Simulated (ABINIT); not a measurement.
# Ca2Pb (Fm-3m): G0W0 with ABINIT, start to end

How does a plane-wave GW calculation on Ca2Pb (Fm-3m) run from the first input to the gap?

Calculated with ABINIT 10.8.3; LDA and many-body steps on it, plane waves.

Report form: the programs' logs are mostly left out.

### 1. Set-up

Symmetry: Fm-3m, No. 225, cubic system. The conventional cell has a = 7.603 Å, b = 7.603 Å, c = 7.603 Å, α = 90.00°, β = 90.00°, γ = 90.00°. Ca has 4 Pb at 3.29 Å nearest. Pb has 8 Ca at 3.29 Å nearest. Farther neighbours are not listed.

The cell and positions are those that the Materials Project relaxed with its own functionals (PBE, PBE+U or r2SCAN), kept fixed. Spin-orbit coupling is left out unless a step names it.

### 2. Ground state

This step: ABINIT 10.8.3; DFT, LDA, plane waves, norm-conserving pseudopotentials.

The ground-state density comes first.

Contents of run.abi:

```
acell 3*1.0 Angstrom
rprim 
  0.000000000000 3.801573480000 3.801573480000
  3.801573480000 0.000000000000 3.801573480000
  3.801573480000 3.801573480000 0.000000000000
ntypat 2
znucl 20 82
natom 3
typat 1 1 2
xred 
  0.750000000000 0.750000000000 0.750000000000
  0.250000000000 0.250000000000 0.250000000000
  0.000000000000 0.000000000000 0.000000000000
pp_dirpath "pseudos"
pseudos "Ca.upf, Pb.upf"
ecut 30
ngkpt 6 6 6
nshiftk 1
shiftk 0 0 0
kptopt 1
chksymbreak 0
nband 22
occopt 1
tolvrs 1e-10
nstep 60
prtwf 0
optforces 0
optstress 0
indata_prefix "in"
outdata_prefix "out"
tmpdata_prefix "tmp"
```

Launch:

```console
> OMP_NUM_THREADS=1 mpirun -n 4 abinit run.abi > log
```

Run time: 53 s. Hardware: 4 MPI ranks of Arm Neoverse N1, shared host; peak memory 0.4 GiB; 3.5 min of CPU time.

Numbers from this step:

| Quantity | Value |
| --- | --- |
| total energy | -4018.4015 eV |
| gap | 0.6721 eV |
| k of the valence top | 0.5, 0, 0 |
| k of the conduction bottom | 0.5, 0.5, 0 |
| least direct gap | 0.7222 eV |

The gap is indirect, with the least direct gap 0.05 eV higher.

### 3. Empty states on the mesh, 2×2×2 mesh, 97 bands

The sums over transitions need many empty states on a uniform mesh; this step solves for them.

Changes to run.abi since step 2:

```diff
@@ -16,3 +16,3 @@
 ecut 30
-ngkpt 6 6 6
+ngkpt 2 2 2
 nshiftk 1
@@ -21,9 +21,10 @@
 chksymbreak 0
-nband 22
-occopt 1
-tolvrs 1e-10
+iscf -2
+irdden 1
+istwfk *1
+nband 97
+nbdbuf 8
+tolwfr 1e-09
 nstep 60
-prtwf 0
-optforces 0
-optstress 0
+prtvol 0
 indata_prefix "in"
```

Elapsed: 37 s, on 4 MPI ranks; peak memory 0.32 GiB.

Numbers from this step:

```
gap                                                           : 0.6721 eV
k of the valence top                                          : 0.5, 0, 0
k of the conduction bottom                                    : 0.5, 0.5, 0
least direct gap                                              : 0.7222 eV
k points computed                                             : 3
lowest point of the top converged band, above the valence top : 36.33 eV
```

On this mesh the gap is 0.672 eV.

### 4. Screening, 2×2×2 mesh, 89 bands, screening to 106.1 eV

The RPA dielectric matrix is built and inverted for each q.

This step: RPA screening on LDA, plane waves, norm-conserving pseudopotentials.

Changes to run.abi since step 3:

```diff
@@ -21,10 +21,11 @@
 chksymbreak 0
-iscf -2
-irdden 1
 istwfk *1
-nband 97
-nbdbuf 8
-tolwfr 1e-09
-nstep 60
-prtvol 0
+occopt 1
+irdwfk 1
+optdriver 3
+nband 89
+ecuteps 3.9
+inclvkb 2
+awtr 1
+symchi 1
 indata_prefix "in"
```

The job ended after 14 s (4 MPI ranks; peak memory 0.77 GiB).

This step gave:

```
ε∞ with local fields, on this mesh, along the program's q direction : 59.62
the same without local fields                                       : 77.61
plasma frequency                                                    : 20.66 eV
plane waves in the screening matrix                                 : 283
```

Local fields lower ε∞ by 23 %. On a Γ-centred mesh this coarse the value itself is usually too large, while a short band sum pulls it down.

### 5. Self-energy, 2×2×2 mesh, 89 bands, screening to 106.1 eV

The self-energy is evaluated for the states that the input lists, and the levels follow from it, in one-shot runs by the linearised quasiparticle equation.

This step: G0W0 on LDA, plane waves, norm-conserving pseudopotentials.

Changes to run.abi since step 4:

```diff
@@ -24,8 +24,19 @@
 irdwfk 1
-optdriver 3
+optdriver 4
 nband 89
+gwcalctyp 0
+ecutsigx 30
+symsigma 1
+nkptgw 3
+kptgw 
+  0.5000000000 0.0000000000 0.0000000000
+  0.5000000000 0.5000000000 0.0000000000
+  0.0000000000 0.0000000000 0.0000000000
+bdgw 
+  16 20
+  16 19
+  15 20
 ecuteps 3.9
-inclvkb 2
-awtr 1
-symchi 1
+irdscr 1
+ppmodel 1
 indata_prefix "in"
```

It took 15 s on 4 MPI ranks; peak memory 0.85 GiB; 58 s of CPU time.

Numbers from this step:

```yaml
g0w0_gap_on_the_points_computed: 1.21 eV
starting_gap_on_the_mesh: 0.6721 eV
k_of_the_valence_top: 0.5, 0, 0
k_of_the_conduction_bottom: 0.5, 0.5, 0
z_at_the_valence_top: 0.78
z_at_the_conduction_bottom: 0.786
least_direct_g0w0_gap_on_the_computed_points: 1.469 eV
```

The gap on the mesh goes from 0.67 eV to 1.21 eV, a correction of +0.54 eV.

Limits: finite bands, cutoff and mesh; model gap, bands may invert with spin-orbit coupling; exchange with frozen shells missing; no spin-orbit coupling; coarse k mesh. v1 is the top filled band, c1 the lowest empty one. The levels before and after the correction (eV, zero at the valence-band top of each column):

|  | conduction bottom | valence top |
| --- | --- | --- |
| Kohn-Sham | 0.67 | 0.00 |
| G0W0 | 1.21 | 0.00 |

|  | level | energy (eV) |
| --- | --- | --- |
| Kohn-Sham | (0.5 0 0) v2-v1 | 0.000 |
| Kohn-Sham | (0.5 0 0) c1 | 2.079 |
| Kohn-Sham | (0.5 0 0) c2-c3 | 2.253 |
| Kohn-Sham | (0.5 0.5 0) v2-v1 | -0.050 |
| Kohn-Sham | (0.5 0.5 0) c1 | 0.672 |
| Kohn-Sham | (0.5 0.5 0) c2 | 1.481 |
| G0W0 | (0.5 0 0) v2-v1 | 0.000 |
| G0W0 | (0.5 0 0) c1 | 2.736 |
| G0W0 | (0.5 0 0) c2-c3 | 3.314 |
| G0W0 | (0.5 0.5 0) v2-v1 | -0.290 |
| G0W0 | (0.5 0.5 0) c1 | 1.210 |
| G0W0 | (0.5 0.5 0) c2 | 2.476 |

### 6. Where the time went

Times are wall times on 4 MPI ranks of Arm Neoverse N1, shared host, good to a factor of about two.

| step | time | share | memory (GiB) |
| --- | --- | --- | --- |
| ground state | 53 s | 45 % | 0.4 |
| empty states on the mesh | 37 s | 31 % | 0.32 |
| screening | 14 s | 11 % | 0.77 |
| self-energy | 15 s | 12 % | 0.85 |

### 7. Results

| Item | Value |
| --- | --- |
| LDA gap | 0.67 eV, indirect |
| G0W0 gap on the mesh | 1.21 eV |
| GW settings | 2×2×2 mesh, 89 bands, screening to 106.1 eV, Godby-Needs plasmon pole |
| known limits | not at the basis limit; exchange with frozen shells missing; mesh may overstate the screening; no spin-orbit coupling; coarse k mesh |

**Reading.** G0W0 moves the gap on the mesh from 0.67 eV to 1.21 eV (+0.54 eV), with Z of 0.78 and 0.79 at the edges. Local fields lower the RPA ε∞ on this mesh from 77.61 to 59.62; a Γ-centred mesh this coarse tends to raise both, most where the direct gap is narrow, while a short band sum lowers them. Bands and cutoff are finite, so the gap is not at the basis limit. The miss can reach some tenths of an eV and take either sign; the mesh is an error of its own. The 2×2×2 mesh is coarse for this cell, which bears on the long-range parts of exchange and screening. Where an edge is built on 6p states of lead, bismuth or thallium, scalar-relativistic gaps usually stand too wide, by a few tenths to over one eV. The norm-conserving file of at least one element keeps a d shell over frozen s and p shells of the same row. Exchange with those shells is missing from the self-energy, an error of 0.3 to 0.9 eV in cases checked, whose sign depends on which edge lies on those atoms. The RPA ε∞ on this mesh reaches over 25; with a narrow direct gap a coarse mesh can overstate it, and the correction is then too small. The many-body steps are scalar-relativistic: spin-orbit coupling is not in them.

[Paths, hosts, dates, memory and timing lines, banners, echoed tables and standing remarks are left out of the program output.]

[Logs are printed without paths, hosts, clocks, repeated set-up lines and the standing remarks that a program may print on its own settings, such as how far it seeks lower states.]

[Runs of the session that timed out or met a known fault of the program may be left out.]

[Hosts, paths, dates, database ids (printed as entryN), source tags and the programs' standing remarks are cut or masked in the printed files.]

[G0W0 gaps are taken among the corrected bands and points alone; a level outside them can change the order at an edge.]

[Where the unnamed code stands beside ABINIT at settings called matched, ABINIT's density can come from a denser mesh and the files from another edition; pairs whose starting gaps differed by over 0.03 eV were left out, so agreement reads better than it is.]
